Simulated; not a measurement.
# CsPbI2Br (P4/mmm): the dielectric response by several routes

How strongly does CsPbI2Br (P4/mmm) screen? Routes: perturbation theory, a sum over states and the RPA step of G0W0.

Method: linear response on PBE, plane waves, PAW.

Report form: the programs' logs are mostly left out.

In doubt: the program warns that the response may not be converged on this k-mesh (step 2), which bears on dielectric and field responses.

## 1. Starting point

The structure is tetragonal, space group P4/mmm (No. 123). The conventional cell has a = 6.375 Å, b = 6.375 Å, c = 5.962 Å, α = 90.00°, β = 90.00°, γ = 90.00°. Nearest to Cs lie 8 I at 4.36 Å and 4 Br at 4.51 Å. Pb has 2 Br at 2.98 Å and 4 I at 3.19 Å nearest. Nearest to I lie 2 Pb at 3.19 Å and 4 Cs at 4.36 Å. Nearest to Br lie 2 Pb at 2.98 Å and 4 Cs at 4.51 Å. Farther neighbours and most contacts between anions are not listed.

As a file:

```cif
data_structure
_symmetry_space_group_name_H-M 'P4/mmm'
_symmetry_Int_Tables_number 123
_cell_length_a 6.3753
_cell_length_b 6.3753
_cell_length_c 5.9622
_cell_angle_alpha 90.000
_cell_angle_beta 90.000
_cell_angle_gamma 90.000
_cell_volume 242.33
loop_
_atom_site_label
_atom_site_type_symbol
_atom_site_symmetry_multiplicity
_atom_site_Wyckoff_symbol
_atom_site_fract_x
_atom_site_fract_y
_atom_site_fract_z
_atom_site_occupancy
Cs1 Cs 1 d 0.50000 0.50000 0.50000 1
Pb1 Pb 1 a 0.00000 0.00000 0.00000 1
I1 I 2 f 0.00000 0.50000 0.00000 1
Br1 Br 1 b 0.00000 0.00000 0.50000 1
```

The cell and positions are those that the Materials Project relaxed with its own functionals (PBE, PBE+U or r2SCAN), kept fixed. Spin-orbit coupling is left out unless a step names it.

## 2. Response to a homogeneous field

ε∞ sets how strongly the crystal screens. Perturbation theory gives it with local fields and without a sum over empty bands.

This step: dielectric response by perturbation theory, PBE, plane waves, PAW; PAW set soft_1.

Contents of input.yaml:

```yaml
crystal:
  lattice:
    - [6.375296, 0.0, 0.0]
    - [0.0, 6.375296, 0.0]
    - [0.0, 0.0, 5.96222]
  atoms:
    - { symbol: Cs, position: [0.5, 0.5, 0.5] }
    - { symbol: Pb, position: [0.0, 0.0, 0.0] }
    - { symbol: I, position: [0.0, 0.5, 0.0] }
    - { symbol: I, position: [0.5, 0.0, 0.0] }
    - { symbol: Br, position: [0.0, 0.0, 0.5] }
kpoints:
  mp_grid: { grid: [4, 4, 4] }
hamiltonian:
  xc: pbe
  pseudopotentials: { kind: paw, paw: { folder: soft_1 } }
scf:
  occupations: { method: fixed }
dielectric: {}
```

Run with:

```
> dft run input.yaml --threads 2 --pin off --max-ram 92160MiB --backend cuda --events-out ev --progress --plain --runs-dir out --devices 1 --max-vram 13GiB
```

Wall time 36 s (1 × NVIDIA H100 80GB HBM3 (shared by 6 runs) with 2 threads of AMD EPYC 7R13 (Zen 3), shared host); peak memory 2.4 GiB; 55 s of CPU time.

This step gave:

```
stated error of ε∞ : 0.09
```

One over ε∞ averages 0.19, somewhat under the quarter of exact exchange in PBE0.

High-frequency dielectric tensor:

```
5.55 0.00 0.00
0.00 5.55 0.00
0.00 0.00 4.58
```

Born effective charge (e), principal values of the symmetric part by kind of site:

| atom | atoms with these values | low | middle | high | mean |
| --- | --- | --- | --- | --- | --- |
| Cs1 | 1 | 1.33 | 1.33 | 1.39 | 1.35 |
| Pb2 | 1 | 4.39 | 4.68 | 4.68 | 4.58 |
| I3 | 2 | -4.41 | -0.84 | -0.70 | -1.98 |
| Br5 | 1 | -4.39 | -0.76 | -0.76 | -1.97 |

In full for Br5:

```
-0.76  0.00  0.00
 0.00 -0.76  0.00
 0.00  0.00 -4.39
```

## 3. Independent-particle spectrum

The independent-particle spectrum shows where the oscillator strength lies, before excitons and local fields.

This step: independent-particle optics on PBE, plane waves, PAW; PAW set soft_1.

input.yaml: that of step 2 with these lines changed.

```diff
@@ -18,2 +18,4 @@
   occupations: { method: fixed }
-dielectric: {}
+  n_extra_bands: 166
+output:
+  optics: { e_range: [0, 25], de: 0.1, sigma: 0.2 }
```

Elapsed: 47 s, on 1 × NVIDIA H100 80GB HBM3 (shared by 6 runs) with 2 threads; peak memory 2.5 GiB; 80 s of CPU time.

Numbers from this step:

| Property | Result |
| --- | --- |
| ε∞ without local fields (xx, yy, zz) | 6.041, 6.041, 5.028 |
| electrons in the f-sum (xx, yy, zz) | 63.94, 63.94, 63.95 |
| bands in the explicit sum (the static value is completed to all bands) | 198 |

The sum gives ε∞ = 6.04 and 5.03 without local fields.

The ε₂ has structure finer than the step of the table below, so its rows give means over 1 eV, whole bins alone (the curve runs from 0 to 25 eV). Peaks (eV: height): xx=yy 3.1: 8.94, 6.4: 4.60, 8.7: 3.36, 13.8: 2.61; zz 3.7: 6.63, 6.5: 6.14, 9.1: 3.40, 13.4: 2.27.

Independent particles, no local fields, Gaussian width 0.2 eV. The ε₂ by photon energy; means over each step:

| photon energy (eV) | xx=yy | zz |
| --- | --- | --- |
| 1 | 0.0444 | 0.00313 |
| 2 | 2.74 | 0.881 |
| 3 | 7.85 | 3.92 |
| 4 | 3.58 | 4.95 |
| 5 | 2.09 | 2.45 |
| 6 | 3.39 | 3.84 |
| 7 | 2.94 | 3.57 |
| 8 | 2.43 | 2.28 |
| 9 | 2.54 | 3.23 |
| 10 | 1.87 | 2.23 |
| 11 | 1.29 | 1.34 |
| 12 | 1.29 | 1.24 |
| 13 | 1.83 | 1.77 |
| 14 | 2.15 | 1.80 |
| 15 | 0.961 | 1.02 |
| 16 | 0.719 | 0.666 |
| 17 | 0.481 | 0.450 |
| 18 | 0.390 | 0.358 |
| 19 | 0.509 | 0.479 |
| 20 | 0.347 | 0.352 |
| 21 | 0.321 | 0.285 |
| 22 | 0.253 | 0.248 |
| 23 | 0.116 | 0.140 |
| 24 | 0.112 | 0.120 |

Independent particles, no local fields, Gaussian width 0.2 eV. The loss function by photon energy; read off at these points:

| photon energy (eV) | xx=yy | zz |
| --- | --- | --- |
| 1.00 | 3.2e-6 | 0 |
| 1.50 | 0.00644 | 0.00118 |
| 2.00 | 0.0253 | 0.0173 |
| 2.50 | 0.0561 | 0.0388 |
| 3.00 | 0.0881 | 0.0736 |
| 3.50 | 0.161 | 0.0886 |
| 4.00 | 0.307 | 0.180 |
| 4.30 | 0.359 | 0.254 |
| 4.50 | 0.327 | 0.256 |
| 5.00 | 0.262 | 0.204 |
| 5.50 | 0.177 | 0.151 |
| 6.00 | 0.154 | 0.130 |
| 6.50 | 0.218 | 0.151 |
| 7.00 | 0.357 | 0.340 |
| 7.50 | 0.378 | 0.419 |
| 8.00 | 0.299 | 0.297 |
| 8.50 | 0.279 | 0.246 |
| 9.00 | 0.414 | 0.281 |
| 9.50 | 0.539 | 0.384 |
| 10.00 | 0.452 | 0.439 |
| 10.50 | 0.640 | 0.543 |
| 10.90 | 0.748 | 0.705 |
| 11.00 | 0.745 | 0.828 |
| 11.50 | 0.583 | 0.703 |
| 12.00 | 0.538 | 0.670 |
| 12.50 | 0.448 | 0.493 |
| 13.00 | 0.415 | 0.480 |
| 13.50 | 0.368 | 0.449 |
| 14.00 | 0.419 | 0.560 |
| 14.50 | 0.583 | 0.578 |
| 15.00 | 1.04 | 1.02 |
| 15.50 | 1.09 | 1.05 |
| 16.00 | 1.39 | 1.52 |
| 16.50 | 1.75 | 1.96 |
| 17.00 | 2.04 | 2.10 |
| 17.10 | 2.03 | 2.11 |
| 17.50 | 1.92 | 2.07 |
| 18.00 | 1.45 | 1.37 |
| 18.50 | 1.07 | 1.08 |
| 19.00 | 1.26 | 1.22 |
| 19.50 | 1.59 | 1.44 |
| 19.70 | 1.55 | 1.52 |
| 20.00 | 1.42 | 1.45 |
| 20.50 | 1.13 | 1.20 |
| 21.00 | 1.06 | 0.964 |
| 21.50 | 1.14 | 1.01 |
| 21.70 | 1.25 | 1.05 |
| 22.00 | 1.10 | 0.955 |
| 22.50 | 0.811 | 0.757 |
| 23.00 | 0.398 | 0.486 |
| 23.50 | 0.316 | 0.356 |
| 24.00 | 0.280 | 0.299 |
| 24.50 | 0.280 | 0.305 |
| 25.00 | 0.289 | 0.254 |

Independent particles, no local fields, Gaussian width 0.2 eV. The ε₁ by photon energy:

| photon energy (eV) | xx=yy | zz |
| --- | --- | --- |
| 0.0 | 6.03 | 5.02 |
| 0.5 | 6.15 | 5.08 |
| 1.0 | 6.59 | 5.30 |
| 1.5 | 7.88 | 5.86 |
| 2.0 | 9.15 | 6.64 |
| 2.5 | 8.58 | 7.38 |
| 3.0 | 4.71 | 6.14 |
| 3.5 | 0.186 | 5.64 |
| 4.0 | 0.271 | 1.37 |
| 4.5 | 1.37 | 1.75 |
| 5.0 | 1.90 | 2.45 |
| 5.5 | 2.76 | 3.15 |
| 6.0 | 3.25 | 3.82 |
| 6.5 | 1.06 | 1.76 |
| 7.0 | 0.505 | -0.0600 |
| 7.5 | 0.966 | 0.635 |
| 8.0 | 1.52 | 1.64 |
| 8.5 | 1.33 | 1.74 |
| 9.0 | -0.0445 | 0.742 |
| 9.5 | 0.384 | -0.00649 |
| 10.0 | 0.251 | -0.246 |
| 10.5 | 0.272 | -0.0237 |
| 11.0 | 0.442 | -0.135 |
| 11.5 | 0.742 | 0.564 |
| 12.0 | 0.859 | 0.595 |
| 12.5 | 1.08 | 0.924 |
| 13.0 | 1.09 | 0.891 |
| 13.5 | 0.760 | 0.217 |
| 14.0 | -0.491 | 0.00945 |
| 14.5 | -0.673 | -0.538 |
| 15.0 | -0.223 | -0.156 |
| 15.5 | -0.0963 | -0.162 |
| 16.0 | -0.0934 | -0.162 |
| 16.5 | 0.0243 | 0.0375 |
| 17.0 | 0.110 | 0.116 |
| 17.5 | 0.215 | 0.201 |
| 18.0 | 0.345 | 0.363 |
| 18.5 | 0.467 | 0.463 |
| 19.0 | 0.370 | 0.399 |
| 19.5 | 0.295 | 0.332 |
| 20.0 | 0.352 | 0.344 |
| 20.5 | 0.422 | 0.401 |
| 21.0 | 0.445 | 0.455 |
| 21.5 | 0.429 | 0.460 |
| 22.0 | 0.404 | 0.447 |
| 22.5 | 0.415 | 0.456 |
| 23.0 | 0.508 | 0.508 |
| 23.5 | 0.571 | 0.565 |
| 24.0 | 0.618 | 0.612 |
| 24.5 | 0.645 | 0.629 |
| 25.0 | 0.663 | 0.659 |

## 4. RPA screening from the G0W0 run

G0W0 replaces the xc potential by the self-energy, built once from these orbitals. Only a window of levels is corrected, while the sums run over the empty bands that the input names. This step takes PAW set soft_1 files.

This step: G0W0 on PBE, plane waves, PAW; PAW set soft_1.

input.yaml: that of step 3 with these lines changed.

```diff
@@ -18,4 +18,7 @@
   occupations: { method: fixed }
-  n_extra_bands: 166
-output:
-  optics: { e_range: [0, 25], de: 0.1, sigma: 0.2 }
+gw:
+  n_empty_bands: 1010
+  ecut_chi: 150.0
+  qp_bands: [v2, c2]
+  qp_kpoints: band_edges
+  screening: { model: contour_deformation }
```

Run time: 2.8 min. Hardware: 1 × NVIDIA H100 80GB HBM3 (shared by 6 runs) with 2 threads; peak memory 6 GiB.

Numbers from this step:

```yaml
bands_summed: 1042
rpa_eps_infinity_on_this_mesh_eigenvalues: 5.172, 6.853, 6.853
plane_waves_in_the_screening_matrix: 995
g0w0_gap_on_the_mesh: 2.436 eV
k_of_the_valence_top: -0.5, -0.5, -0.5
k_of_the_conduction_bottom: -0.5, -0.5, -0.5
starting_gap_on_the_mesh: 1.470 eV
least_direct_g0w0_gap_on_the_computed_points: 2.436 eV
```

The gap on the mesh goes from 1.47 eV to 2.44 eV, a correction of +0.97 eV. Between the two edge states, bare exchange in place of the xc potential would open the gap by 4.75 eV, and correlation takes back 3.78 eV.

Mean over the mesh in bins of 0.25 1/Å. The static inverse dielectric function, diagonal by length of q+G:

| length of q+G (Å⁻¹) | static inverse dielectric function, diagonal |
| --- | --- |
| 0.32 | 0.292 |
| 0.55 | 0.363 |
| 0.78 | 0.433 |
| 1.02 | 0.504 |
| 1.27 | 0.573 |
| 1.51 | 0.637 |
| 1.75 | 0.694 |
| 2.00 | 0.747 |
| 2.26 | 0.790 |
| 2.50 | 0.823 |
| 2.75 | 0.851 |
| 3.00 | 0.875 |
| 3.25 | 0.896 |
| 3.50 | 0.913 |
| 3.75 | 0.928 |
| 4.00 | 0.941 |
| 4.25 | 0.951 |
| 4.50 | 0.959 |
| 4.75 | 0.966 |
| 5.00 | 0.972 |
| 5.25 | 0.977 |
| 5.50 | 0.982 |
| 5.75 | 0.985 |
| 6.00 | 0.988 |
| 6.20 | 0.990 |

## 5. The values together

Times are wall times on 1 × NVIDIA H100 80GB HBM3 (shared by 6 runs) with 2 threads of AMD EPYC 7R13 (Zen 3), shared host, good to a factor of about two.

| method | mesh | ε∞, low | middle | high | mean | time |
| --- | --- | --- | --- | --- | --- | --- |
| perturbation theory (local fields and xc kernel) | 4×4×4 (response on 512 points) | 4.58 | 5.55 | 5.55 | 5.23 | 36 s |
| sum over states (no local fields) | 4×4×4 | 5.03 | 6.04 | 6.04 | 5.70 | 47 s |
| RPA with local fields, on the GW mesh | 4×4×4 | 5.17 | 6.85 | 6.85 | 6.29 | 2.8 min |

## 6. What came out

```json
{"perturbation theory (local fields and xc kernel)": "4.58, 5.55, 5.55", "sum over states (no local fields)": "5.03, 6.04, 6.04", "RPA with local fields, on the GW mesh": "5.17, 6.85, 6.85"}
```

Mean Born effective charge: Cs1 1.35, Pb2 4.58, I3 -1.98, Br5 -1.97 e. Distinct peaks of the ε₂ (xx=yy) stand at 3.1, 6.4, 8.7 and 13.8 eV; the one at 3.1 eV is strongest. The most distinct maxima of the loss function (xx=yy) lie at 10.9, 17.0 and 19.5 eV, the highest at 17 eV. The sum without local fields gives 5.70 in the mean against 5.23 by perturbation theory; local fields lower ε∞ and the xc kernel gives part of it back, though the sum also carries the error of its own mesh. The RPA values on the 4×4×4 mesh average 1.20 times those of perturbation theory (means 6.29 and 5.23, which can hide unlike anisotropies). Without the xc kernel RPA should lie a little lower; it lies higher here. Perturbation theory sums its response on a denser mesh of its own, so the coarser sum of the GW run is the likely cause. Ions are clamped, so the lattice part of the static constant is not in these numbers.

[Paths, hosts, dates, memory and timing lines, banners, echoed tables and standing remarks are left out of the program output.]

[Logs are printed without paths, hosts, clocks, repeated set-up lines and the standing remarks that a program may print on its own settings, such as how far it seeks lower states.]

[Runs of the session that timed out or met a known fault of the program may be left out.]

[Cells called generated may have been cut or substituted from an entry of the Crystallography Open Database or the Materials Project.]

[Hosts, paths, dates, database ids (printed as entryN), source tags and the programs' standing remarks are cut or masked in the printed files.]
